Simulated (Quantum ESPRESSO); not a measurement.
# Tuning a hybrid functional on BeS, part 2 of 3

How does the gap of BeS depend on the share of exact exchange in a hybrid functional?

Quantum ESPRESSO 7.5; DFT PBE, scalar-relativistic, plane waves, PseudoDojo norm-conserving pseudopotentials, table sr-pbe-0.4.1-standard (the session's first sound run).

So far, gap on the ground-state mesh (eV): step 2 (ground state) 3.11.

The database entry behind the starting cell differs from later determinations by our own check (0.1 to 0.3 % short, probably kX units), so it need not match the best structure at ambient conditions.

## 3. Hybrid run, α = 0.01

A share α of the semilocal exchange (in the screened form, of its short-range part) is replaced by exact exchange; cell, mesh and files are the same in all hybrid runs, which are listed by α.

This step: DFT HSE-type hybrid, scalar-relativistic, plane waves, PseudoDojo norm-conserving pseudopotentials, table sr-pbe-0.4.1-standard (Quantum ESPRESSO 7.5).

File scf.in:

```
 &control
    calculation='scf',
    prefix='x',
    outdir='./tmp',
    pseudo_dir='./pseudo',
    tprnfor=.false.,
    tstress=.false.,
 /
 &system
    ibrav=0,
    nat=2,
    ntyp=2,
    ecutwfc=88.0,
    input_dft='hse',
    occupations='fixed',
    nbnd=7,
    nqx1=3,
    nqx2=3,
    nqx3=3,
    ecutfock=132,
    exx_fraction=0.01,
 /
 &electrons
    conv_thr=1.0d-08,
    mixing_beta=0.7,
    electron_maxstep=100,
 /
ATOMIC_SPECIES
 Be      9.0122  Be.upf
 S      32.0600  S.upf
CELL_PARAMETERS angstrom
     0.000000000    2.425000000    2.425000000
     2.425000000    0.000000000    2.425000000
     2.425000000    2.425000000    0.000000000
ATOMIC_POSITIONS crystal
 Be     0.000000000   0.000000000   0.000000000
 S      0.750000000   0.750000000   0.750000000
K_POINTS automatic
 6 6 6 0 0 0
```

Command:

```bash
$ OMP_NUM_THREADS=1 mpirun -n 4 pw.x -nk 4 -in scf.in > scf.out
```

The program printed:

```text
[banner, memory and clock lines left out]
Program PWSCF v.7.5

     IMPORTANT: XC functional enforced from input :
     Exchange-correlation= HSE
                           (   1   4  12   4   0   0   0)
     EXX-fraction              =        0.25
     Any further DFT definition will be discarded
     Please, verify this is what you really want

     EXX fraction changed:   0.01
     Message from routine setup :
     BEWARE: nonlinear core correction is not consistent with hybrid XC
     Message from routine setup:
     using ibrav=0 with symmetry is DISCOURAGED, use correct ibrav instead

     EXX: q-point mesh:     3    3    3
     EXX: setup a grid of 189 q-points centered on each k-point
     (set verbosity='high' to see the list)

     G-vector sticks info

     bravais-lattice index     =            0
     lattice parameter (alat)  =       6.4808  a.u.
     unit-cell volume          =     192.4695 (a.u.)^3
     number of atoms/cell      =            2
     number of atomic types    =            2
     number of electrons       =        10.00
     number of Kohn-Sham states=            7
     kinetic-energy cutoff     =      88.0000  Ry
     charge density cutoff     =     352.0000  Ry
     cutoff for Fock operator  =     132.0000  Ry
     scf convergence threshold =      1.0E-08
     mixing beta               =       0.7000
     number of iterations used =            8  plain     mixing
     Exchange-correlation= HSE
                           (   1   4  12   4   0   0   0)
     EXX-fraction              =        0.01

     celldm(1)=   6.480755  celldm(2)=   0.000000  celldm(3)=   0.000000
     celldm(4)=   0.000000  celldm(5)=   0.000000  celldm(6)=   0.000000

     crystal axes: (cart. coord. in units of alat)
               a(1) = (   0.000000   0.707107   0.707107 )
               a(2) = (   0.707107   0.000000   0.707107 )
               a(3) = (   0.707107   0.707107   0.000000 )

     reciprocal axes: (cart. coord. in units 2 pi/alat)
               b(1) = ( -0.707107  0.707107  0.707107 )
               b(2) = (  0.707107 -0.707107  0.707107 )
               b(3) = (  0.707107  0.707107 -0.707107 )

     PseudoPot. # 1 for Be read from file:
     ./pseudo/Be.upf
     Pseudo is Norm-conserving, Zval =  4.0
     Using radial grid of 1358 points,  4 beta functions with:
                l(1) =   0
                l(2) =   0
                l(3) =   1
                l(4) =   1

     PseudoPot. # 2 for S  read from file:
     ./pseudo/S.upf
     Pseudo is Norm-conserving + core correction, Zval =  6.0
     Using radial grid of 1146 points,  6 beta functions with:
                l(1) =   0
                l(2) =   0
                l(3) =   1
                l(4) =   1
                l(5) =   2
                l(6) =   2

     atomic species   valence    mass     pseudopotential
     Be                4.00     9.01220     Be( 1.00)
     S                 6.00    32.06000     S ( 1.00)

     24 Sym. Ops. (no inversion) found

   Cartesian axes

     site n.     atom                  positions (alat units)
         1        Be     tau(   1) = (   0.0000000   0.0000000   0.0000000  )
         2        S      tau(   2) = (   1.0606602   1.0606602   1.0606602  )

     number of k points=    16
                       cart. coord. in units 2pi/alat
        k(    1) = (   0.0000000   0.0000000   0.0000000), wk =   0.0092593
        k(    2) = (   0.1178511   0.1178511  -0.1178511), wk =   0.0740741
        k(    3) = (   0.2357023   0.2357023  -0.2357023), wk =   0.0740741
        k(    4) = (  -0.3535534  -0.3535534   0.3535534), wk =   0.0370370
        k(    5) = (   0.2357023   0.0000000  -0.0000000), wk =   0.0555556
        k(    6) = (   0.3535534   0.1178511  -0.1178511), wk =   0.2222222
        k(    7) = (  -0.2357023  -0.4714045   0.4714045), wk =   0.2222222
        k(    8) = (  -0.1178511  -0.3535534   0.3535534), wk =   0.2222222
        k(    9) = (   0.0000000  -0.2357023   0.2357023), wk =   0.1111111
        k(   10) = (   0.4714045   0.0000000  -0.0000000), wk =   0.0555556
        k(   11) = (  -0.1178511  -0.5892557   0.5892557), wk =   0.2222222
        k(   12) = (  -0.0000000  -0.4714045   0.4714045), wk =   0.1111111
        k(   13) = (  -0.7071068   0.0000000   0.0000000), wk =   0.0277778
        k(   14) = (  -0.2357023  -0.4714045   0.7071068), wk =   0.2222222
        k(   15) = (  -0.1178511  -0.3535534   0.5892557), wk =   0.2222222
        k(   16) = (  -0.7071068   0.2357023   0.0000000), wk =   0.1111111

     Dense  grid:    21595 G-vectors     FFT dimensions: (  40,  40,  40)

     EXX: ACE will be initialized later

     Initial potential from superposition of free atoms

     starting charge       9.9998, renormalised to      10.0000
     Starting wfcs are    6 randomized atomic wfcs +    1 random wfcs

     per-process dynamical memory:    17.7 Mb

     Self-consistent Calculation

     iteration #  1     ecut=    88.00 Ry     beta= 0.70
     Davidson diagonalization with overlap
     ethr =  1.00E-02,  avg # of iterations =  5.6

     Threshold (ethr) on eigenvalues was too large:
     Diagonalizing with lowered threshold

     Davidson diagonalization with overlap
     ethr =  4.39E-04,  avg # of iterations =  2.9

     total energy              =     -50.13586689 Ry
     estimated scf accuracy    <       0.04468349 Ry

     iteration #  2     ecut=    88.00 Ry     beta= 0.70
     Davidson diagonalization with overlap
     ethr =  4.47E-04,  avg # of iterations =  1.9

     total energy              =     -50.13971673 Ry
     estimated scf accuracy    <       0.00267417 Ry

     iteration #  3     ecut=    88.00 Ry     beta= 0.70
     Davidson diagonalization with overlap
     ethr =  2.67E-05,  avg # of iterations =  3.7

     total energy              =     -50.14016294 Ry
     estimated scf accuracy    <       0.00019060 Ry

     iteration #  4     ecut=    88.00 Ry     beta= 0.70
     Davidson diagonalization with overlap
     ethr =  1.91E-06,  avg # of iterations =  5.1

     total energy              =     -50.14018678 Ry
     estimated scf accuracy    <       0.00000629 Ry

     iteration #  5     ecut=    88.00 Ry     beta= 0.70
     Davidson diagonalization with overlap
     ethr =  6.29E-08,  avg # of iterations =  2.4

     total energy              =     -50.14018840 Ry
     estimated scf accuracy    <       0.00000078 Ry

     iteration #  6     ecut=    88.00 Ry     beta= 0.70
     Davidson diagonalization with overlap
     ethr =  7.83E-09,  avg # of iterations =  2.2

     total energy              =     -50.14018863 Ry
     estimated scf accuracy    <       0.00000016 Ry

[...]
-93.4190  -7.0689   0.9805   4.7082   4.7082  11.0534  12.1834

          k =-0.3536-0.3536 0.3536 (  2692 PWs)   bands (ev):

   -93.4190  -6.5452  -0.2460   4.5036   4.5036  11.0136  12.0842

          k = 0.2357 0.0000-0.0000 (  2694 PWs)   bands (ev):

   -93.4190  -7.7395   4.0035   4.6074   4.6074  10.5225  12.7666

          k = 0.3536 0.1179-0.1179 (  2693 PWs)   bands (ev):

   -93.4190  -7.1118   1.8555   4.0557   4.0877  10.6909  12.9925

          k =-0.2357-0.4714 0.4714 (  2668 PWs)   bands (ev):

   -93.4190  -6.4345   0.2024   3.4003   3.9949  10.9300  12.9395

          k =-0.1179-0.3536 0.3536 (  2690 PWs)   bands (ev):

   -93.4190  -6.6149   0.5906   3.1272   4.4421  11.4492  12.8693

          k = 0.0000-0.2357 0.2357 (  2690 PWs)   bands (ev):

   -93.4190  -7.3703   2.4172   3.7302   5.0869  11.8165  12.1719

          k = 0.4714 0.0000-0.0000 (  2690 PWs)   bands (ev):

   -93.4190  -6.7078   1.6879   3.3718   3.3718   9.3807  11.1575

          k =-0.1179-0.5893 0.5893 (  2678 PWs)   bands (ev):

   -93.4190  -6.1676   0.8575   2.3372   3.2159   9.6107  11.7512

          k =-0.0000-0.4714 0.4714 (  2662 PWs)   bands (ev):

   -93.4190  -6.1171   0.9626   1.4401   3.6665  10.3765  14.5795

          k =-0.7071 0.0000 0.0000 (  2698 PWs)   bands (ev):

   -93.4190  -6.0038   0.5239   2.8976   2.8976   8.6490  10.4520

          k =-0.2357-0.4714 0.7071 (  2692 PWs)   bands (ev):

   -93.4190  -6.4980   1.1562   2.5494   3.6283  11.2948  12.5497

          k =-0.1179-0.3536 0.5893 (  2684 PWs)   bands (ev):

   -93.4190  -6.1167   0.6778   2.0985   3.1527  11.7074  12.5589

          k =-0.7071 0.2357 0.0000 (  2680 PWs)   bands (ev):

   -93.4190  -5.9629   0.9437   2.1222   2.3479  10.6818  12.1936

     highest occupied, lowest unoccupied level (ev):     5.5363    8.6490

!    total energy              =     -50.14018865 Ry
     estimated scf accuracy    <          3.7E-09 Ry

     convergence has been achieved in   7 iterations

     Using ACE for calculation of exact exchange

     EXX grid:     4957 G-vectors     FFT dimensions: (  24,  24,  24)
     ACE projected onto     7 (nbndproj) and applied to     7 (nbnd) bands

     EXX: now go back to refine exchange calculation

     per-process dynamical memory:   311.7 Mb

     Self-consistent Calculation

     iteration #  1     ecut=    88.00 Ry     beta= 0.70
     Davidson diagonalization with overlap
     ethr =  1.55E-09,  avg # of iterations =  4.9

     total energy              =     -50.12642404 Ry
     estimated scf accuracy    <       0.00000042 Ry

     iteration #  2     ecut=    88.00 Ry     beta= 0.70
     Davidson diagonalization with overlap
     ethr =  4.24E-09,  avg # of iterations =  1.9

     total energy              =     -50.12642407 Ry
     estimated scf accuracy    <       0.00000004 Ry

     iteration #  3     ecut=    88.00 Ry     beta= 0.70
     Davidson diagonalization with overlap
     ethr =  3.54E-10,  avg # of iterations =  2.0

     End of self-consistent calculation

          k = 0.0000 0.0000 0.0000 (  2733 PWs)   bands (ev):

[...]
k = 0.1179 0.1179-0.1179 (  2692 PWs)   bands (ev):

[...]
k = 0.2357 0.2357-0.2357 (  2695 PWs)   bands (ev):

[...]
k =-0.3536-0.3536 0.3536 (  2692 PWs)   bands (ev):

[...]
k = 0.2357 0.0000-0.0000 (  2694 PWs)   bands (ev):

[...]
k = 0.3536 0.1179-0.1179 (  2693 PWs)   bands (ev):

[...]
k =-0.2357-0.4714 0.4714 (  2668 PWs)   bands (ev):

[...]
k =-0.1179-0.3536 0.3536 (  2690 PWs)   bands (ev):

[...]
k = 0.0000-0.2357 0.2357 (  2690 PWs)   bands (ev):

[...]
k = 0.4714 0.0000-0.0000 (  2690 PWs)   bands (ev):

[...]
k =-0.1179-0.5893 0.5893 (  2678 PWs)   bands (ev):

[...]
k =-0.0000-0.4714 0.4714 (  2662 PWs)   bands (ev):

[...]
k =-0.7071 0.0000 0.0000 (  2698 PWs)   bands (ev):

[...]
k =-0.2357-0.4714 0.7071 (  2692 PWs)   bands (ev):

[...]
k =-0.1179-0.3536 0.5893 (  2684 PWs)   bands (ev):

[...]
k =-0.7071 0.2357 0.0000 (  2680 PWs)   bands (ev):

[...]
highest occupied, lowest unoccupied level (ev):     5.5113    8.6616

!    total energy              =     -50.12642408 Ry
     estimated scf accuracy    <          2.3E-09 Ry

     convergence has been achieved in   3 iterations

     Using ACE for calculation of exact exchange
     ACE projected onto     7 (nbndproj) and applied to     7 (nbnd) bands

     total energy              =     -50.12642409 Ry
     Harris-Foulkes estimate   =     -50.12642409 Ry
     est. exchange err (dexx)  =       0.00000001 Ry
     - averaged Fock potential =       0.15379688 Ry
     + Fock energy (ACE)       =      -0.07690098 Ry

     EXX: now go back to refine exchange calculation

     per-process dynamical memory:   309.7 Mb

     Self-consistent Calculation

     iteration #  1     ecut=    88.00 Ry     beta= 0.70
     Davidson diagonalization with overlap
     ethr =  3.54E-10,  avg # of iterations =  1.3

     Threshold (ethr) on eigenvalues was too large:
     Diagonalizing with lowered threshold

     Davidson diagonalization with overlap
     ethr =  3.34E-12,  avg # of iterations =  2.2

     End of self-consistent calculation

          k = 0.0000 0.0000 0.0000 (  2733 PWs)   bands (ev):

[...]
k = 0.1179 0.1179-0.1179 (  2692 PWs)   bands (ev):

[...]
k = 0.2357 0.2357-0.2357 (  2695 PWs)   bands (ev):

[...]
k =-0.3536-0.3536 0.3536 (  2692 PWs)   bands (ev):

[...]
k = 0.2357 0.0000-0.0000 (  2694 PWs)   bands (ev):

[...]
k = 0.3536 0.1179-0.1179 (  2693 PWs)   bands (ev):

[...]
k =-0.2357-0.4714 0.4714 (  2668 PWs)   bands (ev):

[...]
k =-0.1179-0.3536 0.3536 (  2690 PWs)   bands (ev):

[...]
k = 0.0000-0.2357 0.2357 (  2690 PWs)   bands (ev):

   -93.6001  -7.4467   2.3826   3.7021   5.0618  11.8418  12.1972

          k = 0.4714 0.0000-0.0000 (  2690 PWs)   bands (ev):

   -93.5999  -6.7815   1.6479   3.3387   3.3387   9.3968  11.1771

          k =-0.1179-0.5893 0.5893 (  2678 PWs)   bands (ev):

   -93.6000  -6.2384   0.8121   2.3018   3.1814   9.6260  11.7711

          k =-0.0000-0.4714 0.4714 (  2662 PWs)   bands (ev):

   -93.5999  -6.1882   0.9200   1.3997   3.6346  10.3947  14.6073

          k =-0.7071 0.0000 0.0000 (  2698 PWs)   bands (ev):

   -93.6001  -6.0736   0.4759   2.8610   2.8610   8.6617  10.4695

          k =-0.2357-0.4714 0.7071 (  2692 PWs)   bands (ev):

   -93.6001  -6.5703   1.1136   2.5148   3.5992  11.3140  12.5708

          k =-0.1179-0.3536 0.5893 (  2684 PWs)   bands (ev):

   -93.6000  -6.1874   0.6329   2.0613   3.1215  11.7258  12.5832

          k =-0.7071 0.2357 0.0000 (  2680 PWs)   bands (ev):

   -93.6001  -6.0326   0.8986   2.0846   2.3138  10.6976  12.2148

     highest occupied, lowest unoccupied level (ev):     5.5112    8.6617

!    total energy              =     -50.12642409 Ry
     estimated scf accuracy    <          4.4E-10 Ry

     convergence has been achieved in   1 iterations

     Using ACE for calculation of exact exchange
     ACE projected onto     7 (nbndproj) and applied to     7 (nbnd) bands

!!   total energy              =     -50.12642409 Ry
     Harris-Foulkes estimate   =     -50.12642409 Ry
     est. exchange err (dexx)  =          1.0E-10 Ry
     - averaged Fock potential =       0.15380217 Ry
     + Fock energy (ACE)       =      -0.07690119 Ry

     EXX self-consistency reached

     XML data file, charge density, pseudopotentials, collected wavefunctions
```

Wall time 9.8 s (4 MPI ranks of Arm Neoverse V1, shared host); peak memory 0.34 GiB; 39 s of CPU time.

Numbers from this step:

| Item | Value |
| --- | --- |
| free energy | -682.0047 eV |
| energy per atom | -341.0024 eV |
| gap on the mesh of this run | 3.151 eV |

At α = 0.01 the gap is 3.151 eV.

## 4. Hybrid run, α = 0.05

Against step 3, at the same geometry, the exact exchange changes.

Changes to scf.in since step 3:

```diff
@@ -20,3 +20,3 @@
     ecutfock=132,
-    exx_fraction=0.01,
+    exx_fraction=0.05,
  /
```

The program printed:

```text
[banner, memory and clock lines left out]
Program PWSCF v.7.5

     IMPORTANT: XC functional enforced from input :
     Exchange-correlation= HSE
                           (   1   4  12   4   0   0   0)
     EXX-fraction              =        0.25
     Any further DFT definition will be discarded
     Please, verify this is what you really want

     EXX fraction changed:   0.05
     Message from routine setup :
     BEWARE: nonlinear core correction is not consistent with hybrid XC
[...]
estimated scf accuracy    <          9.5E-10 Ry

     convergence has been achieved in   1 iterations

     Using ACE for calculation of exact exchange
     ACE projected onto     7 (nbndproj) and applied to     7 (nbnd) bands

!!   total energy              =     -50.07143587 Ry
     Harris-Foulkes estimate   =     -50.07143587 Ry
     est. exchange err (dexx)  =          9.5E-10 Ry
     - averaged Fock potential =       0.76922671 Ry
     + Fock energy (ACE)       =      -0.38461299 Ry

     EXX self-consistency reached

     XML data file, charge density, pseudopotentials, collected wavefunctions
```

It took 12 s on 4 MPI ranks; peak memory 0.34 GiB.

At α = 0.05 the gap is 3.303 eV, +152 meV from α = 0.01.

## 5. Hybrid run, α = 0.1

The geometry of step 4 again, with the exact exchange changed.

Changes to scf.in since step 4:

```diff
@@ -20,3 +20,3 @@
     ecutfock=132,
-    exx_fraction=0.05,
+    exx_fraction=0.1,
  /
```

The program printed:

```text
[banner, memory and clock lines left out]
Program PWSCF v.7.5

     IMPORTANT: XC functional enforced from input :
     Exchange-correlation= HSE
                           (   1   4  12   4   0   0   0)
     EXX-fraction              =        0.25
     Any further DFT definition will be discarded
     Please, verify this is what you really want

     EXX fraction changed:   0.10
     Message from routine setup :
     BEWARE: nonlinear core correction is not consistent with hybrid XC
[...]
estimated scf accuracy    <          1.0E-09 Ry

     convergence has been achieved in   1 iterations

     Using ACE for calculation of exact exchange
     ACE projected onto     7 (nbndproj) and applied to     7 (nbnd) bands

!!   total energy              =     -50.00285577 Ry
     Harris-Foulkes estimate   =     -50.00285577 Ry
     est. exchange err (dexx)  =          5.9E-09 Ry
     - averaged Fock potential =       1.53898022 Ry
     + Fock energy (ACE)       =      -0.76949233 Ry

     EXX self-consistency reached

     XML data file, charge density, pseudopotentials, collected wavefunctions
```

Wall time 12 s (4 MPI ranks); peak memory 0.34 GiB.

At α = 0.1 the gap is 3.495 eV, +192 meV from α = 0.05.

## 6. Hybrid run, α = 0.15

The geometry of step 5 again, with the exact exchange changed.

Changes to scf.in since step 5:

```diff
@@ -20,3 +20,3 @@
     ecutfock=132,
-    exx_fraction=0.1,
+    exx_fraction=0.15,
  /
```

The program printed:

```text
[banner, memory and clock lines left out]
Program PWSCF v.7.5

     IMPORTANT: XC functional enforced from input :
     Exchange-correlation= HSE
                           (   1   4  12   4   0   0   0)
     EXX-fraction              =        0.25
     Any further DFT definition will be discarded
     Please, verify this is what you really want

     EXX fraction changed:   0.15
     Message from routine setup :
     BEWARE: nonlinear core correction is not consistent with hybrid XC
[...]
estimated scf accuracy    <          2.7E-10 Ry

     convergence has been achieved in   1 iterations

     Using ACE for calculation of exact exchange
     ACE projected onto     7 (nbndproj) and applied to     7 (nbnd) bands

!!   total energy              =     -49.93444462 Ry
     Harris-Foulkes estimate   =     -49.93444462 Ry
     est. exchange err (dexx)  =          4.5E-09 Ry
     - averaged Fock potential =       2.30924836 Ry
     + Fock energy (ACE)       =      -1.15462367 Ry

     EXX self-consistency reached

     XML data file, charge density, pseudopotentials, collected wavefunctions
```

Wall time 15 s (4 MPI ranks); peak memory 0.34 GiB; 59 s of CPU time.

At α = 0.15 the gap is 3.689 eV, +194 meV from α = 0.1.

## 7. Hybrid run, α = 0.2

The geometry of step 6 again, with the exact exchange changed.

Changes to scf.in since step 6:

```diff
@@ -20,3 +20,3 @@
     ecutfock=132,
-    exx_fraction=0.15,
+    exx_fraction=0.2,
  /
```

The program printed:

```text
[banner, memory and clock lines left out]
Program PWSCF v.7.5

     IMPORTANT: XC functional enforced from input :
     Exchange-correlation= HSE
                           (   1   4  12   4   0   0   0)
     EXX-fraction              =        0.25
     Any further DFT definition will be discarded
     Please, verify this is what you really want

     EXX fraction changed:   0.20
     Message from routine setup :
     BEWARE: nonlinear core correction is not consistent with hybrid XC
[...]
estimated scf accuracy    <          5.1E-10 Ry

     convergence has been achieved in   1 iterations

     Using ACE for calculation of exact exchange
     ACE projected onto     7 (nbndproj) and applied to     7 (nbnd) bands

!!   total energy              =     -49.86619881 Ry
     Harris-Foulkes estimate   =     -49.86619881 Ry
     est. exchange err (dexx)  =          7.1E-10 Ry
     - averaged Fock potential =       3.08000842 Ry
     + Fock energy (ACE)       =      -1.54000613 Ry

     EXX self-consistency reached

     XML data file, charge density, pseudopotentials, collected wavefunctions
```

The job ended after 18 s (4 MPI ranks; peak memory 0.34 GiB; 70 s of CPU time).

At α = 0.2 the gap is 3.885 eV, +196 meV from α = 0.15.

(Part 2 of 3 ends here.)

[Launcher and loader lines and one remark on files are left out of these logs.]

[Logs are printed without paths, hosts, clocks, repeated set-up lines and the standing remarks that a program may print on its own settings, such as how far it seeks lower states.]

[Hosts, paths, dates, database ids (printed as entryN), source tags and the programs' standing remarks are cut or masked in the printed files.]
